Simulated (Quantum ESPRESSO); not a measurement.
# The (111) face of fcc Sr (6-atom slab): surface electronic structure, part 2 of 8

Wanted: the bands by layer, the work function or ionisation potential, and valence spectra of the (111) face of fcc Sr (6-atom slab).

Quantum ESPRESSO 7.5; DFT, PBE, plane waves, ultrasoft GBRV pseudopotentials, scalar-relativistic (the session's first sound run).

So far. Step 2 (The crystal that the slab is cut from: self-consistent …): The run ends at a pressure of -0.31 GPa.

## 3. The crystal that the slab is cut from: levels for the DOS

The levels for the density of states are solved on the fixed potential, without another SCF cycle.

nscf.in reads:

```
&control
  calculation = 'nscf'
  prefix = 'pes'
  outdir = './tmp'
  pseudo_dir = './pp'
  verbosity = 'high'
/
&system
  ibrav = 0
  nat = 1
  ntyp = 1
  ecutwfc = 40.0
  ecutrho = 200.0
  occupations = 'smearing'
  nbnd = 17
  smearing = 'fd'
  degauss = 0.00367
/
&electrons
  conv_thr = 6e-09
  mixing_beta = 0.5
  electron_maxstep = 120
  diago_full_acc = .true.
/
ATOMIC_SPECIES
Sr 87.6200 sr_pbe_v1.uspp.F.UPF
CELL_PARAMETERS angstrom
 0.000000000 3.042350000 3.042350000
 3.042350000 0.000000000 3.042350000
 3.042350000 3.042350000 0.000000000
ATOMIC_POSITIONS crystal
Sr 0.000000000 0.000000000 0.000000000
K_POINTS automatic
14 14 14 0 0 0
```

Launch:

```
OMP_NUM_THREADS=1 mpirun -n 4 pw.x -nk 4 -in nscf.in > nscf.out
```

What it wrote:

```text
[banner, memory and clock lines left out]
Program PWSCF v.7.5 starts

          URL

     Atomic positions and unit cell read from directory:
     ./tmp/pes.save/

     Message from routine setup:
     using ibrav=0 with symmetry is DISCOURAGED, use correct ibrav instead

     G-vector sticks info

     bravais-lattice index     =            0
     lattice parameter (alat)  =       8.1306  a.u.
     unit-cell volume          =     380.0617 (a.u.)^3
     number of atoms/cell      =            1
     number of atomic types    =            1
     number of electrons       =        10.00
     number of Kohn-Sham states=           17
     kinetic-energy cutoff     =      40.0000  Ry
     charge density cutoff     =     200.0000  Ry
     Exchange-correlation= SLA  PW   PBE  PBE
                           (   1   4   3   4   0   0   0)

     celldm(1)=   8.130608  celldm(2)=   0.000000  celldm(3)=   0.000000
     celldm(4)=   0.000000  celldm(5)=   0.000000  celldm(6)=   0.000000

     crystal axes: (cart. coord. in units of alat)
               a(1) = (   0.000000   0.707107   0.707107 )
               a(2) = (   0.707107   0.000000   0.707107 )
               a(3) = (   0.707107   0.707107   0.000000 )

     reciprocal axes: (cart. coord. in units 2 pi/alat)
               b(1) = ( -0.707107  0.707107  0.707107 )
               b(2) = (  0.707107 -0.707107  0.707107 )
               b(3) = (  0.707107  0.707107 -0.707107 )

     PseudoPot. # 1 for Sr read from file:
     ./pp/sr_pbe_v1.uspp.F.UPF
     Pseudo is Ultrasoft + core correction, Zval = 10.0
     Generated by new atomic code, or converted to UPF format
     Using radial grid of  883 points,  6 beta functions with:
                l(1) =   0
                l(2) =   0
                l(3) =   1
                l(4) =   1
                l(5) =   2
                l(6) =   2
     Q(r) pseudized with  6 coefficients,  rinner =    1.400   1.400   1.400
                                                       1.400   1.400

     atomic species   valence    mass     pseudopotential
     Sr               10.00    87.62000     Sr( 1.00)

     48 Sym. Ops., with inversion, found

                                    s                        frac. trans.

      isym =  1     identity

 cryst.   s( 1) = (     1          0          0      )
                  (     0          1          0      )
                  (     0          0          1      )

 cart.    s( 1) = (  1.0000000 -0.0000000  0.0000000 )
                  ( -0.0000000  1.0000000  0.0000000 )
                  ( -0.0000000  0.0000000  1.0000000 )

      isym =  2     180 deg rotation - cart. axis [0,0,1]

 cryst.   s( 2) = (     0          1         -1      )
                  (     1          0         -1      )
                  (     0          0         -1      )

 cart.    s( 2) = ( -1.0000000  0.0000000  0.0000000 )
                  (  0.0000000 -1.0000000  0.0000000 )
                  (  0.0000000 -0.0000000  1.0000000 )

      isym =  3     180 deg rotation - cart. axis [0,1,0]

 cryst.   s( 3) = (     0         -1          1      )
                  (     0         -1          0      )
                  (     1         -1          0      )

 cart.    s( 3) = ( -1.0000000 -0.0000000 -0.0000000 )
                  (  0.0000000  1.0000000 -0.0000000 )
                  (  0.0000000  0.0000000 -1.0000000 )

      isym =  4     180 deg rotation - cart. axis [1,0,0]

 cryst.   s( 4) = (    -1          0          0      )
                  (    -1          0          1      )
                  (    -1          1          0      )

 cart.    s( 4) = (  1.0000000  0.0000000 -0.0000000 )
                  ( -0.0000000 -1.0000000 -0.0000000 )
                  ( -0.0000000 -0.0000000 -1.0000000 )

      isym =  5     180 deg rotation - cart. axis [1,1,0]

 cryst.   s( 5) = (    -1          0          1      )
[...]
cart.    s( 5) = ( -0.0000000  1.0000000 -0.0000000 )
[...]
isym =  6     180 deg rotation - cart. axis [1,-1,0]

 cryst.   s( 6) = (     0         -1          0      )
[...]
cart.    s( 6) = (  0.0000000 -1.0000000 -0.0000000 )
[...]
isym =  7      90 deg rotation - cart. axis [0,0,-1]

 cryst.   s( 7) = (     0          1          0      )
[...]
cart.    s( 7) = (  0.0000000  1.0000000  0.0000000 )
[...]
isym =  8      90 deg rotation - cart. axis [0,0,1]

 cryst.   s( 8) = (     1          0         -1      )
[...]
cart.    s( 8) = ( -0.0000000 -1.0000000  0.0000000 )
[...]
isym =  9     180 deg rotation - cart. axis [1,0,1]

 cryst.   s( 9) = (    -1          1          0      )
[...]
cart.    s( 9) = (  0.0000000  0.0000000  1.0000000 )
[...]
isym = 10     180 deg rotation - cart. axis [-1,0,1]

 cryst.   s(10) = (     0          0         -1      )
[...]
cart.    s(10) = ( -0.0000000  0.0000000 -1.0000000 )
[...]
isym = 11      90 deg rotation - cart. axis [0,1,0]

 cryst.   s(11) = (     0          0          1      )
[...]
cart.    s(11) = ( -0.0000000 -0.0000000  1.0000000 )
[...]
isym = 12      90 deg rotation - cart. axis [0,-1,0]

 cryst.   s(12) = (     1         -1          0      )
[...]
cart.    s(12) = (  0.0000000 -0.0000000 -1.0000000 )
[...]
isym = 13     180 deg rotation - cart. axis [0,1,1]

 cryst.   s(13) = (     1          0          0      )
[...]
cart.    s(13) = ( -1.0000000  0.0000000 -0.0000000 )
[...]
isym = 14     180 deg rotation - cart. axis [0,1,-1]

 cryst.   s(14) = (    -1          0          0      )
[...]
cart.    s(14) = ( -1.0000000 -0.0000000  0.0000000 )
[...]
isym = 15      90 deg rotation - cart. axis [-1,0,0]

 cryst.   s(15) = (     0         -1          1      )
[...]
cart.    s(15) = (  1.0000000 -0.0000000 -0.0000000 )
[...]
isym = 16      90 deg rotation - cart. axis [1,0,0]

 cryst.   s(16) = (     0          1         -1      )
[...]
cart.    s(16) = (  1.0000000  0.0000000  0.0000000 )
[...]
isym = 17     120 deg rotation - cart. axis [-1,-1,-1]

 cryst.   s(17) = (     0          0          1      )
[...]
cart.    s(17) = (  0.0000000  1.0000000 -0.0000000 )
[...]
0.0000   0.0000   0.0000   0.0000   0.0000   0.0000   0.0000   0.0000
     0.0000

          k = 0.1515 0.1515-0.1515 (  1612 PWs)   bands (ev):

   -31.6569 -13.6261 -13.5648 -13.5648   2.0642   6.4481   7.4781   7.4781
     8.5982   8.5982  11.9187  13.3272  15.1323  15.1323  15.4736  16.9907
    16.9907

     occupation numbers
     1.0000   1.0000   1.0000   1.0000   1.0000   0.0000   0.0000   0.0000
     0.0000   0.0000   0.0000   0.0000   0.0000   0.0000   0.0000   0.0000
     0.0000

          k = 0.2020 0.2020-0.2020 (  1633 PWs)   bands (ev):

[...]
16.7283

     occupation numbers
[...]
0.0000

          k = 0.2525 0.2525-0.2525 (  1634 PWs)   bands (ev):

[...]
17.3959

     occupation numbers
[...]
0.0000

          k = 0.3030 0.3030-0.3030 (  1616 PWs)   bands (ev):

[...]
18.1265

     occupation numbers
[...]
0.0000

          k =-0.3536-0.3536 0.3536 (  1622 PWs)   bands (ev):

[...]
18.4856

     occupation numbers
[...]
0.0000

          k = 0.1010-0.0000 0.0000 (  1627 PWs)   bands (ev):

[...]
occupation numbers
[...]
k = 0.1515 0.0505-0.0505 (  1617 PWs)   bands (ev):

[...]
occupation numbers
[...]
k = 0.2020 0.1010-0.1010 (  1618 PWs)   bands (ev):

[...]
occupation numbers
[...]
k = 0.2525 0.1515-0.1515 (  1622 PWs)   bands (ev):

[...]
occupation numbers
[...]
k = 0.3030 0.2020-0.2020 (  1623 PWs)   bands (ev):

[...]
occupation numbers
[...]
k = 0.3536 0.2525-0.2525 (  1631 PWs)   bands (ev):

[...]
occupation numbers
[...]
k =-0.3030-0.4041 0.4041 (  1628 PWs)   bands (ev):

[...]
occupation numbers
[...]
k =-0.2525-0.3536 0.3536 (  1625 PWs)   bands (ev):

[...]
occupation numbers
[...]
k =-0.2020-0.3030 0.3030 (  1626 PWs)   bands (ev):

[...]
k =-0.1515-0.2525 0.2525 (  1622 PWs)   bands (ev):

[...]
k =-0.1010-0.2020 0.2020 (  1623 PWs)   bands (ev):

[...]
k =-0.0505-0.1515 0.1515 (  1612 PWs)   bands (ev):

[...]
k = 0.0000-0.1010 0.1010 (  1623 PWs)   bands (ev):

[...]
k = 0.2020-0.0000 0.0000 (  1623 PWs)   bands (ev):

[...]
k = 0.2525 0.0505-0.0505 (  1620 PWs)   bands (ev):

[...]
k = 0.3030 0.1010-0.1010 (  1626 PWs)   bands (ev):

[...]
k = 0.3536 0.1515-0.1515 (  1618 PWs)   bands (ev):

[...]
k = 0.4041 0.2020-0.2020 (  1623 PWs)   bands (ev):

[...]
k =-0.2525-0.4546 0.4546 (  1617 PWs)   bands (ev):

[...]
k =-0.2020-0.4041 0.4041 (  1626 PWs)   bands (ev):

[...]
k =-0.1515-0.3536 0.3536 (  1620 PWs)   bands (ev):

[...]
k =-0.1010-0.3030 0.3030 (  1629 PWs)   bands (ev):

[...]
k =-0.0505-0.2525 0.2525 (  1618 PWs)   bands (ev):

[...]
k =-0.0000-0.2020 0.2020 (  1618 PWs)   bands (ev):

[...]
k = 0.3030-0.0000 0.0000 (  1628 PWs)   bands (ev):

[...]
k = 0.3536 0.0505-0.0505 (  1615 PWs)   bands (ev):

[...]
k =-0.2020-0.5051 0.5051 (  1621 PWs)   bands (ev):

[...]
k =-0.1515-0.4546 0.4546 (  1615 PWs)   bands (ev):

[...]
k =-0.1010-0.4041 0.4041 (  1619 PWs)   bands (ev):

[...]
k = 0.4041-0.0000 0.0000 (  1620 PWs)   bands (ev):

[...]
k = 0.0000-0.4041 0.4041 (  1622 PWs)   bands (ev):

[...]
k = 0.5556 0.0505-0.0505 (  1630 PWs)   bands (ev):

[...]
k = 0.0000-0.5051 0.5051 (  1628 PWs)   bands (ev):

[...]
k = 0.6061-0.0000 0.0000 (  1628 PWs)   bands (ev):

[...]
k =-0.7071 0.0000 0.0000 (  1604 PWs)   bands (ev):

[...]
k = 0.2020 0.1010 0.0000 (  1617 PWs)   bands (ev):

[...]
k = 0.2525 0.1515-0.0505 (  1616 PWs)   bands (ev):

[...]
k = 0.3030 0.2020-0.1010 (  1613 PWs)   bands (ev):

[...]
k = 0.3536 0.2525-0.1515 (  1624 PWs)   bands (ev):

[...]
k = 0.3030 0.1010 0.0000 (  1623 PWs)   bands (ev):

[...]
k = 0.3536 0.1515-0.0505 (  1624 PWs)   bands (ev):

[...]
k = 0.4041 0.2020-0.1010 (  1618 PWs)   bands (ev):

[...]
k = 0.4041 0.1010-0.0000 (  1626 PWs)   bands (ev):

[...]
k = 0.4546 0.1515-0.0505 (  1631 PWs)   bands (ev):

[...]
k = 0.5051 0.1010 0.0000 (  1630 PWs)   bands (ev):

[...]
k = 0.0000-0.4041 0.5051 (  1621 PWs)   bands (ev):

[...]
k = 0.0000-0.5051 0.6061 (  1629 PWs)   bands (ev):

[...]
k =-0.7071 0.1010 0.0000 (  1624 PWs)   bands (ev):

[...]
k = 0.4041 0.2020 0.0000 (  1615 PWs)   bands (ev):

[...]
k =-0.1010-0.4041 0.6061 (  1621 PWs)   bands (ev):

[...]
k =-0.0505-0.3536 0.5556 (  1623 PWs)   bands (ev):

[...]
k =-0.0000-0.3030 0.5051 (  1625 PWs)   bands (ev):

[...]
occupation numbers
[...]
k =-0.1010-0.5051 0.7071 (  1641 PWs)   bands (ev):

[...]
occupation numbers
[...]
k =-0.0505-0.4546 0.6566 (  1628 PWs)   bands (ev):

[...]
occupation numbers
[...]
k =-0.0000-0.4041 0.6061 (  1626 PWs)   bands (ev):

[...]
occupation numbers
[...]
k =-0.7071 0.2020-0.0000 (  1630 PWs)   bands (ev):

[...]
19.8468

     occupation numbers
[...]
0.0000

          k =-0.1010-0.4041 0.7071 (  1618 PWs)   bands (ev):

[...]
19.3737

     occupation numbers
[...]
0.0000

          k =-0.0505-0.3536 0.6566 (  1622 PWs)   bands (ev):

   -31.6455 -13.6782 -13.6683 -13.6181   5.0446   5.4406   5.6797   7.3167
     9.6124  10.1232  10.3192  10.9829  12.6316  15.8384  16.8381  17.6011
    19.1579

     occupation numbers
     1.0000   1.0000   1.0000   1.0000   0.2302   0.0001   0.0000   0.0000
     0.0000   0.0000   0.0000   0.0000   0.0000   0.0000   0.0000   0.0000
     0.0000

          k =-0.7071 0.3030-0.0000 (  1632 PWs)   bands (ev):

   -31.6453 -13.6843 -13.6613 -13.6224   5.0124   5.5375   5.6718   7.2719
    10.0525  10.2072  10.3417  10.3590  12.5338  16.4934  16.6873  16.9937
    19.3762

     occupation numbers
     1.0000   1.0000   1.0000   1.0000   0.3630   0.0000   0.0000   0.0000
     0.0000   0.0000   0.0000   0.0000   0.0000   0.0000   0.0000   0.0000
     0.0000

     the Fermi energy is     4.9843 ev
     (compare with:     4.9745 eV, computed in scf)

     XML data file, pseudopotentials, collected wavefunctions

                                        0.00s GPU  (     852 calls)
```

The job ended after 7 s (4 MPI ranks of Intel Xeon Platinum 8488C (Sapphire Rapids), shared host; 27 s of CPU time).

Numbers from this step:

| Item | Value |
| --- | --- |
| Fermi energy | 4.984 eV |

[end of part 2 of 8]

[Logs are printed without paths, hosts, clocks, repeated set-up lines and the standing remarks that a program may print on its own settings, such as how far it seeks lower states.]

[Hosts, paths, dates, database ids (printed as entryN), source tags and the programs' standing remarks are cut or masked in the printed files.]

[Maps of the electrostatic potential energy from the unnamed code leave out the sawtooth potential of an applied field or a dipole correction, so their vacuum need not be flat; work functions include it.]
